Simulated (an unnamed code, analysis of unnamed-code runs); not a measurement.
## Bi_Al in AlN (P6_3mc), charge +1

Aim: the structure, spin and electronic states of Bi_Al in AlN (P6_3mc) with charge +1. The model is a cell of 72 host atoms with 1 Al taken out and 1 Bi put in.

Calculated with the unnamed code; plane-wave PAW DFT, PBE; relaxation and single points of a defect supercell at fixed charge in a uniform background.

### 1. The starting structure

The cell holds 72 atoms: 35 Al, 36 N and 1 Bi. Cell: a = 9.389 Å, b = 9.389 Å, c = 10.035 Å, α = 90.0°, β = 90.0°, γ = 120.0°. It derives from AlN (space group P6_3mc). Nearest the centre at fractional (0.444, 0.556, 0.500): Bi34 at 0.00 Å, N11 at 1.90 Å, N43 at 1.90 Å, N35 at 1.90 Å, N40 at 1.91 Å, Al9 at 3.09 Å, Al13 at 3.09 Å, Al41 at 3.09 Å. The cell carries charge +1.

As a file:

```xyz
72
Lattice="9.3893 0.0000 0.0000 -4.6946 8.1313 0.0000 0.0000 0.0000 10.0348" Properties=species:S:1:pos:R:3 pbc="T T T"
Al    1.5649    0.9035    2.5049
Al    0.0000    1.8070    5.0136
N     1.5649    0.9035    4.4192
N     0.0000    1.8070    1.9104
Al    1.5649    0.9035    7.5223
Al    0.0000    1.8070   10.0310
N     1.5649    0.9035    9.4366
N     0.0000    1.8070    6.9279
Al    0.0000    3.6139    2.5049
Al   -1.5649    4.5174    5.0136
N     0.0000    3.6139    4.4192
N    -1.5649    4.5174    1.9104
Al    0.0000    3.6139    7.5223
Al   -1.5649    4.5174   10.0310
N     0.0000    3.6139    9.4366
N    -1.5649    4.5174    6.9279
Al   -1.5649    6.3244    2.5049
Al   -3.1298    7.2279    5.0136
N    -1.5649    6.3244    4.4192
N    -3.1298    7.2279    1.9104
Al   -1.5649    6.3244    7.5223
Al   -3.1298    7.2279   10.0310
N    -1.5649    6.3244    9.4366
N    -3.1298    7.2279    6.9279
Al    4.6946    0.9035    2.5049
Al    3.1298    1.8070    5.0136
N     4.6946    0.9035    4.4192
N     3.1298    1.8070    1.9104
Al    4.6946    0.9035    7.5223
Al    3.1298    1.8070   10.0310
N     4.6946    0.9035    9.4366
N     3.1298    1.8070    6.9279
Al    3.1298    3.6139    2.5049
Bi    1.5649    4.5174    5.0136
N     3.1298    3.6139    4.4192
N     1.5649    4.5174    1.9104
Al    3.1298    3.6139    7.5223
Al    1.5649    4.5174   10.0310
N     3.1298    3.6139    9.4366
N     1.5649    4.5174    6.9279
Al    1.5649    6.3244    2.5049
Al    0.0000    7.2279    5.0136
N     1.5649    6.3244    4.4192
N     0.0000    7.2279    1.9104
Al    1.5649    6.3244    7.5223
Al    0.0000    7.2279   10.0310
N     1.5649    6.3244    9.4366
N     0.0000    7.2279    6.9279
Al    7.8244    0.9035    2.5049
Al    6.2595    1.8070    5.0136
N     7.8244    0.9035    4.4192
N     6.2595    1.8070    1.9104
Al    7.8244    0.9035    7.5223
Al    6.2595    1.8070   10.0310
N     7.8244    0.9035    9.4366
N     6.2595    1.8070    6.9279
Al    6.2595    3.6139    2.5049
Al    4.6946    4.5174    5.0136
N     6.2595    3.6139    4.4192
N     4.6946    4.5174    1.9104
Al    6.2595    3.6139    7.5223
Al    4.6946    4.5174   10.0310
N     6.2595    3.6139    9.4366
N     4.6946    4.5174    6.9279
Al    4.6946    6.3244    2.5049
Al    3.1298    7.2279    5.0136
N     4.6946    6.3244    4.4192
N     3.1298    7.2279    1.9104
Al    4.6946    6.3244    7.5223
Al    3.1298    7.2279   10.0310
N     4.6946    6.3244    9.4366
N     3.1298    7.2279    6.9279
```

The host's dielectric constants go in as inputs: (4.49, 4.49, 4.72) for the electrons alone, (8.15, 8.15, 9.65) with the ions, computed on the host (DFPT, PBEsol, on the r2SCAN cell), and a cell off the functional's own equilibrium shifts the ionic part.

The cell's shortest repeat is 9.4 Å.

The total moment is held at 1 μB.

### 2. Relaxation, PBE

Each atom starts 0.05 Å or so off its site in a random direction: a symmetric start keeps its symmetry, and would miss off-centre moves and Jahn–Teller distortions. Forces are taken at the zone centre alone. The cell holds 1 electron fewer than the neutral one, with a uniform background that keeps it neutral on the whole. The electron count is odd, so at least one spin is unpaired; this run locks the moment at 1 μB.

Contents of qp1_M1.relax_smeared/input.yaml:

```yaml
crystal:
  lattice:
    - [3.12975696, 3.0e-08, 0.0]
    - [-1.5648785, 2.71044902, 0.0]
    - [0.0, 0.0, 5.0174033]
  atoms:
    - { symbol: Al, position: [0.66666667, 0.33333333, 0.49923537] }
    - { symbol: Al, position: [0.33333333, 0.66666667, 0.99923537] }
    - { symbol: "N", position: [0.66666667, 0.33333333, 0.88076463] }
    - { symbol: "N", position: [0.33333333, 0.66666667, 0.38076463] }
  supercell: [3, 3, 2]
  defects: [{ substitution: { at: 33, symbol: Bi } }]
total_charge: 1
basis:
  ecutwfc: 420
  xc_grid: 2
hamiltonian:
  xc: pbe
  pseudopotentials: { kind: paw, paw: { folder: soft_1 } }
kpoints:
  mp_grid: { grid: [1, 1, 1] }
magnetization:
  spin_polarized: true
  initial_magnetization: 1
  spin_locking: { lock_magnetization: hard }
scf:
  occupations: { method: fermi_dirac, width: 0.01 }
  max_iter: 80
output:
  forces: true
  charged_corrections: { epsilon: [4.49, 4.49, 4.72], static_epsilon: [8.15, 8.15, 9.65] }
relax:
  f_tol: 0.01
  max_steps: 80
  random_displacement: { amplitude: 0.05, seed: 1999 }
checkpoint:
  write: "../qp1_M1.relax_smeared.run"
  compress: false
  write_wavefunctions: true
  write_every: 100000
```

Started as:

```bash
$ dft run input.yaml --threads 4 --pin off --max-ram 7536MiB --backend cpu --events-out ev --progress --plain --runs-dir out
```

Numbers of over 12 decimals in the logs are rounded to 6 here.

The program printed:

```text
[... repeated set-up lines and file paths are left out, and long positions are rounded to six places ...]
Engine: dft, aarch64-unknown-linux-gnu
Pseudopotentials: kind: paw
Pseudopotential: Al, paw, valence charge 3, recommended cutoff 420 eV (normal), soft_1/Al.paw
Pseudopotential: N, paw, valence charge 5, recommended cutoff 420 eV (normal), soft_1/N.paw
Pseudopotential: Bi, paw, valence charge 15, recommended cutoff 420 eV (normal), soft_1/Bi.paw
Functional definition: PBE
  parameter kappa = 0.804
  parameter beta = 0.066725
  exchange = pbe_x(kappa = kappa, mu = beta*pi^2/3)
  correlation = pbe_c(beta = beta)
Crystal: 72 atoms, lattice volume = 766.132 Å³
Basis set: ecut = 420 eV, 14913 PW (Γ), exchange–correlation on 128×128×144 points (8 copies of the dense FFT grid, shifted against one another)
Bands: 222, of which v1, the nominal top of the filled ones, is band 150 counted from 1 (149 counted from 0)
Symmetry: 1 space group operations
k-points: 1
Non-local potential: Al, projectors of the file, l = 0: 2, l = 1: 2, l = 2: 1
Non-local potential: N, projectors of the file, l = 0: 2, l = 1: 2, l = 2: 1
Non-local potential: Bi, projectors of the file, l = 0: 2, l = 1: 2, l = 2: 2, l = 3: 1
PAW form: soft (Blöchl's): semilocal exchange-correlation on the pseudo side does not see the compensation charge
PAW one-centre angular grid: Al, 110 points (default); XC on 64 Gauss nodes
PAW one-centre angular grid: N, 110 points (default); XC on 64 Gauss nodes
PAW one-centre angular grid: Bi, 590 points (default); XC on 64 Gauss nodes
Initial density: superposition of atomic densities (chi_scale 0.1, normalization cell, long waves kept (reshape's long-wave potential 0.02 eV rms))
Starting moments: Σ|m| = 1 μB on 72 of 72 sites
Initial wavefunctions: pseudopotential atomic-orbital guess
Functional: x = pbe(κ = 0.804, μ = 0.219515), c = pbe(β = 0.066725)
SCF iter   1: F=—  HF=-45185.147160 eV  |F-HF|=—  |Δ(HF+E_count)|=         —  Δρ=7.17e-2 (↑7.15e-2 ↓7.17e-2)  dr2=1.94e2  dr2_m=3.12e-2  M=1.000 μB ∫|m|=1.005 μB  β_m=0.30  ethr=3.10e-3  ⟨swp⟩=6.0  Hψ=2026  notcnv=0  defer=16
preconditioner: auto → Resta (q_TF=auto, 2.332 Å⁻¹)  ε∞=3.6  [insulator: Δε(μ)=1.352 eV  Ē_g=14.109 eV  σ=0.010 eV  W_gap=1.00  n_scr=162 (ndim 8)  ℏωp=22.8 eV  f_vac=0.000  D(μ)=0.00/eV (n_scr^D=0)  ε∞_Penn≈3.6]
spin=Collinear: Resta preconditioning applied to the charge; magnetization (m = ρ↑ − ρ↓) channel mixes plain (no charge-response kernel on spin).
SCF iter   2: F=—  HF=-45139.999792 eV  |F-HF|=—  |Δ(HF+E_count)|=    4.51e1  Δρ=3.40e-2 (↑3.38e-2 ↓3.40e-2)  dr2=4.53e1  dr2_m=2.94e-2  M=1.000 μB ∫|m|=1.014 μB  β_m=0.43  ethr=3.10e-3  ⟨swp⟩=3.0  Hψ=816  notcnv=0  defer=136
SCF iter   3: F=—  HF=-45127.845522 eV  |F-HF|=—  |Δ(HF+E_count)|=    1.22e1  Δρ=1.44e-2 (↑1.42e-2 ↓1.44e-2)  dr2=3.57e0  dr2_m=1.29e-2  M=1.000 μB ∫|m|=1.046 μB  β_m=0.70  ethr=3.10e-3  ⟨swp⟩=3.0  Hψ=812  notcnv=0  defer=136
SCF iter   4: F=—  HF=-45127.510012 eV  |F-HF|=—  |Δ(HF+E_count)|=   3.36e-1  Δρ=1.77e-3 (↑1.77e-3 ↓1.67e-3)  dr2=7.12e-2  dr2_m=4.53e-4  M=1.000 μB ∫|m|=1.087 μB  β_m=0.72  ethr=1.20e-3  ⟨swp⟩=2.0  Hψ=521  notcnv=0  defer=136
SCF iter   5: F=—  HF=-45127.532793 eV  |F-HF|=—  |Δ(HF+E_count)|=   2.28e-2  Δρ=6.23e-4 (↑6.04e-4 ↓6.23e-4)  dr2=1.07e-2  dr2_m=2.86e-5  M=1.000 μB ∫|m|=1.092 μB  β_m=0.75  ethr=2.38e-5  ⟨swp⟩=3.0  Hψ=610  notcnv=0  defer=136
SCF iter   6: F=—  HF=-45127.536683 eV  |F-HF|=—  |Δ(HF+E_count)|=   3.89e-3  Δρ=3.03e-4 (↑3.03e-4 ↓2.79e-4)  dr2=2.34e-3  dr2_m=8.13e-6  M=1.000 μB ∫|m|=1.094 μB  β_m=0.76  ethr=3.57e-6  ⟨swp⟩=2.5  Hψ=605  notcnv=0  defer=136
SCF iter   7: F=—  HF=-45127.538021 eV  |F-HF|=—  |Δ(HF+E_count)|=   1.34e-3  Δρ=7.12e-5 (↑7.12e-5 ↓6.89e-5)  dr2=1.36e-4  dr2_m=1.65e-7  M=1.000 μB ∫|m|=1.094 μB  β_m=0.84  ethr=7.81e-7  ⟨swp⟩=2.0  Hψ=635  notcnv=0  defer=136
SCF iter   8: F=—  HF=-45127.538123 eV  |F-HF|=—  |Δ(HF+E_count)|=   1.02e-4  Δρ=2.68e-5 (↑2.64e-5 ↓2.68e-5)  dr2=2.18e-5  dr2_m=1.07e-8  M=1.000 μB ∫|m|=1.094 μB  β_m=0.78  ethr=4.56e-8  ⟨swp⟩=2.0  Hψ=607  notcnv=0  defer=136
SCF iter   9: F=-45127.538124 eV  HF=-45127.538125 eV  |F-HF|=1.49e-6  |Δ(HF+E_count)|=   2.17e-6  Δρ=9.13e-6 (↑9.13e-6 ↓8.86e-6)  dr2=2.47e-6  dr2_m=3.81e-9  M=1.000 μB ∫|m|=1.094 μB  ethr=8.36e-10  ⟨swp⟩=2.0  Hψ=1319  notcnv=0
SCF 1 converged in 9 iterations: F = -45127.538124 eV  dr2 = 2.47e-6
  greatest PAW one-centre occupation: 0.991 electrons in one spin orbital (limit 2), on the Bi atom at site 33 (counted from 0), in its partial waves of l = 2
relax step   1: F+E_penalty+E_count = -45127.53812380 eV  Δ(F+E_penalty+E_count) = +0.000e0 eV  max|allowed force component| = 7.717e0 eV/Å  Δτ_max = 0.0000 Å  (9 SCF iters, dr2 threshold 2.50e-6 eV, accepted)
[... the SCF cycles and remarks between the steps are left out from here to the last step ...]
relax step   2: F+E_penalty+E_count = -45132.65950090 eV  Δ(F+E_penalty+E_count) = -5.121e0 eV  max|allowed force component| = 2.531e0 eV/Å  Δτ_max = 0.1949 Å  (7 SCF iters, dr2 threshold 1.00e-4 eV, accepted)
relax step   3: F+E_penalty+E_count = -45133.83676659 eV  Δ(F+E_penalty+E_count) = -1.177e0 eV  max|allowed force component| = 6.607e-1 eV/Å  Δτ_max = 0.1372 Å  (6 SCF iters, dr2 threshold 1.00e-4 eV, accepted)
relax step   4: F+E_penalty+E_count = -45133.86054735 eV  Δ(F+E_penalty+E_count) = -2.378e-2 eV  max|allowed force component| = 1.477e-1 eV/Å  Δτ_max = 0.0775 Å  (7 SCF iters, dr2 threshold 2.97e-5 eV, accepted)
relax step   5: F+E_penalty+E_count = -45133.86611637 eV  Δ(F+E_penalty+E_count) = -5.569e-3 eV  max|allowed force component| = 1.438e-2 eV/Å  Δτ_max = 0.0172 Å  (7 SCF iters, dr2 threshold 1.36e-6 eV, accepted)
SCF iter   1: F=—  HF=-45133.865463 eV  |F-HF|=—  |Δ(HF+E_count)|=         —  Δρ=3.59e-5 (↑3.32e-5 ↓3.59e-5)  dr2=4.11e-5  dr2_m=1.01e-6  M=1.000 μB ∫|m|=1.149 μB  β_m=0.30  ethr=1.30e-7  ⟨swp⟩=4.0  Hψ=1025  notcnv=0  defer=132
SCF iter   2: F=—  HF=-45133.866206 eV  |F-HF|=—  |Δ(HF+E_count)|=   7.43e-4  Δρ=2.37e-5 (↑2.17e-5 ↓2.37e-5)  dr2=1.85e-5  dr2_m=5.46e-7  M=1.000 μB ∫|m|=1.149 μB  β_m=0.57  ethr=1.37e-8  ⟨swp⟩=1.0  Hψ=512  notcnv=0  defer=132
SCF iter   3: F=—  HF=-45133.866202 eV  |F-HF|=—  |Δ(HF+E_count)|=   4.26e-6  Δρ=5.86e-6 (↑5.86e-6 ↓5.68e-6)  dr2=9.70e-7  dr2_m=2.75e-8  M=1.000 μB ∫|m|=1.149 μB  β_m=0.60  ethr=6.18e-9  ⟨swp⟩=2.0  Hψ=553  notcnv=0  defer=132
SCF iter   4: F=—  HF=-45133.866201 eV  |F-HF|=—  |Δ(HF+E_count)|=   1.29e-7  Δρ=2.12e-6 (↑1.93e-6 ↓2.12e-6)  dr2=1.50e-7  dr2_m=2.37e-9  M=1.000 μB ∫|m|=1.149 μB  β_m=0.79  ethr=3.24e-10  ⟨swp⟩=2.0  Hψ=568  notcnv=0  defer=132
SCF iter   5: F=-45133.866201 eV  HF=-45133.866201 eV  |F-HF|=1.35e-8  |Δ(HF+E_count)|=   1.17e-8  Δρ=7.73e-7 (↑7.73e-7 ↓7.13e-7)  dr2=1.79e-8  dr2_m=6.33e-11  M=1.000 μB ∫|m|=1.149 μB  ethr=3.34e-11  ⟨swp⟩=3.0  Hψ=1050  notcnv=0
SCF 6 converged in 5 iterations: F = -45133.866201 eV  dr2 = 1.79e-8
relax step   6: F+E_penalty+E_count = -45133.86620135 eV  Δ(F+E_penalty+E_count) = -8.498e-5 eV  max|allowed force component| = 1.849e-3 eV/Å  Δτ_max = 0.0009 Å  (5 SCF iters, accepted)
NSCF: frozen V_eff on 1 k-points
the band table was solved once a step of the walk had ended and its energy, with any forces and stress, was formed, with the checks that follow a solve (2219 applications of the Hamiltonian). They found nothing against the state; [...]
SCF converged after 5 iterations
Magnetization: 1.0000 μB (150.0000 up, 149.0000 down)
Absolute magnetization: 1.1430 μB (∫|ρ↑−ρ↓|, with the PAW one-centre terms)
Spin contamination: 0.0033 ħ² per cell (⟨S²⟩ above its minimum at these occupations)
Per-site moments (μB) at R_I (Å): [(0.00020467, 0.780571), (0.000389151, 0.766757), (-0.000688523, 0.782169), [... 69 left out ...]
Free energy (F): -45133.866201 eV
Harris-Foulkes:  -45133.866201 eV  (|F-HF|=1.35e-8)
Internal energy: -45133.866201 eV  (E = F + TS)
E sigma→0 (E₀):  -45133.866201 eV
Fermi energy:    8.992735 (↑ 10.164030, ↓ 8.312340) eV
--- Per-component energies (eV) ---
  E_band       = 466.950650
  E_kinetic    = 5860.311030
  E_local      = -9235.004655  (includes V_loc(G=0)·N_el)
  E_nonlocal   = 1997.565942
  E_hartree    = 3469.586450
  E_xc         = -3668.129338
  E_vxc        = -3938.669703  (∫ρ·V_xc dr)
  E_paw        = -31715.227634  (= ΣΔE_a)
  E_vpaw       = -1156.456625  (= ΣTr[D̂ρ^β])
  E_aug_tail   = 0.031580  (compensation charges beyond the density's cutoff)
  E_ewald      = -11842.999578
  E_smearing   = -0.000000  (= −TS)
  E_closure    = -0.000000  (closes the sum)
  E_deformation_potential = 17.200311  (in the stress; not in F)
  Σ components = -45133.866201   (vs F -45133.866201, Δ=0.00e0)
--- Forces (eV/Å), atoms counted from 1 ---
  atom   1  Al     0.00002577     0.00055394    -0.00055802
  atom   2  Al    -0.00032233     0.00010186    -0.00058318
  [... 6 atoms left out ...]
  atom   9  Al     0.00058606     0.00041631    -0.00009502
  [... 1 atom left out ...]
  atom  11  N     -0.00034146    -0.00021749     0.00001442
  [... 1 atom left out ...]
  atom  13  Al     0.00134943     0.00071598     0.00131525
  [... 19 atoms left out ...]
  atom  33  Al    -0.00046261     0.00036398     0.00005207
  atom  34  Bi     0.00066754    -0.00013736    -0.00097446
  atom  35  N      0.00013289    -0.00009826     0.00006930
  [... 4 atoms left out ...]
  atom  40  N     -0.00006455    -0.00013551     0.00047114
  atom  41  Al    -0.00002054    -0.00070638    -0.00015495
  [... 1 atom left out ...]
  atom  43  N     -0.00025835     0.00036831    -0.00000747
  [... 1 atom left out ...]
  atom  45  Al     0.00015581    -0.00153777     0.00130577
  [... 27 atoms left out ...]
  max |Σ_I F_I| component: 1.63e-4 eV/Å
--- Charged-cell corrections in eV (Makov–Payne, q = +1.000 e, ε = [8.150, 8.150, 9.650]) ---
  F (periodic)     = -45133.866201  (uncorrected; the corrections below are reported, never added to it)
  E_corr1          = +0.260789  (monopole, q²α_M/2ε̄L, of the cell on which ε is isotropic)
  F Makov-Payne    = -45133.605412  (F + E_corr1; no measured alignment; for a localised charge, not one spread in a band: unchecked)
  no potential alignment in this run, which stands beside a crystal: run the host's input off dft write-host-input, and read the two finished runs by dft place-levels (neither reads a slab, a wire or a sheet, whose cell leaves a vacuum)
--- Band table (eV) ---
  k-point 0 ↑: bands = ["-14.7578", "-14.7578", "-14.7237", "-14.6257", [... 214 left out ...] "17.7415", "17.9845", "18.0045", "18.0046"]
  k-point 0 ↓: bands = ["-14.6908", "-14.6908", "-14.6597", "-14.5619", [... 214 left out ...] "17.7733", "17.9962", "18.0197", "18.0197"]
--- Relaxed structure (6 steps of the walk, 6 accepted, 0 SCFs on fresh bases) ---
  F+E_penalty+E_count = -45133.86620135 eV   max|allowed force component| = 1.849e-3 eV/Å
  atoms:
    - { symbol: Al, position: [0.221464, 0.109976, 0.248419] }
    - { symbol: Al, position: [0.104488, 0.215547, 0.499092] }
    [... 6 atoms left out ...]
    - { symbol: Al, position: [0.216309, 0.441282, 0.238659] }
    [... 1 atom left out ...]
    - { symbol: N, position: [0.193914, 0.430085, 0.428725] }
    [... 1 atom left out ...]
    - { symbol: Al, position: [0.214252, 0.440253, 0.759752] }
    [... 19 atoms left out ...]
    - { symbol: Al, position: [0.557921, 0.441283, 0.238660] }
    - { symbol: Bi, position: [0.444045, 0.555153, 0.502445] }
    - { symbol: N, position: [0.569116, 0.430087, 0.428727] }
    [... 4 atoms left out ...]
    - { symbol: N, position: [0.444053, 0.555154, 0.725671] }
    - { symbol: Al, position: [0.557924, 0.782895, 0.238660] }
    [... 1 atom left out ...]
    - { symbol: N, position: [0.569120, 0.805286, 0.428727] }
    [... 1 atom left out ...]
    - { symbol: Al, position: [0.558953, 0.784954, 0.759752] }
    [... 27 atoms left out ...]
```

It took 40 s on 4 threads of Arm Neoverse V2, shared host; peak memory 1.3 GiB.

Relaxation path:

| step | energy less that of the first step (eV) | largest force component (eV/Å) |
| --- | --- | --- |
| 1 | 0.0000 | 7.7174 |
| 2 | -5.1214 | 2.5306 |
| 3 | -6.2986 | 0.6607 |
| 4 | -6.3224 | 0.1477 |
| 5 | -6.3280 | 0.0144 |
| 6 | -6.3281 | 0.0018 |

The atoms that moved most (Å, from the sites as typed, ahead of the random displacement, the mean shift of all atoms taken out):

| atom | dx | dy | dz | length |
| --- | --- | --- | --- | --- |
| N40 | 0.000 | 0.000 | 0.357 | 0.357 |
| N11 | -0.197 | -0.113 | -0.114 | 0.254 |
| N43 | 0.000 | 0.227 | -0.114 | 0.254 |
| N35 | 0.197 | -0.113 | -0.114 | 0.254 |
| Al45 | 0.000 | 0.062 | 0.104 | 0.121 |
| Al37 | 0.053 | -0.031 | 0.104 | 0.121 |
| Al13 | -0.053 | -0.031 | 0.104 | 0.121 |
| Al9 | -0.039 | -0.022 | -0.107 | 0.116 |

The largest force component ends at 0.0018 eV/Å, within the tolerance of 0.01 eV/Å. The energy fell by 6.33 eV, counted from the randomly displaced start.

Neighbours of Bi34 at the end:

| atom | distance (Å) |
| --- | --- |
| N11 | 2.164 |
| N43 | 2.164 |
| N35 | 2.164 |
| N40 | 2.240 |
| N36 | 3.100 |
| Al13 | 3.187 |
| Al45 | 3.187 |
| Al37 | 3.187 |
| Al10 | 3.189 |
| Al42 | 3.189 |
| Al2 | 3.189 |
| Al26 | 3.189 |
| Al66 | 3.189 |
| Al58 | 3.189 |
| Al9 | 3.230 |
| Al41 | 3.230 |

(Continued in part 2 of 2.)

[Logs are printed without paths, hosts, clocks, repeated set-up lines and the standing remarks that a program may print on its own settings, such as how far it seeks lower states.]

[Hosts, paths, dates, database ids (printed as entryN), source tags and the programs' standing remarks are cut or masked in the printed files.]

[A defect's name tells the site on which it was built; relaxed atoms can leave that site.]

[For some hosts the program warned that the k-mesh of the response run may be too coarse for force constants and the static dielectric constant; such warnings are not shown here.]
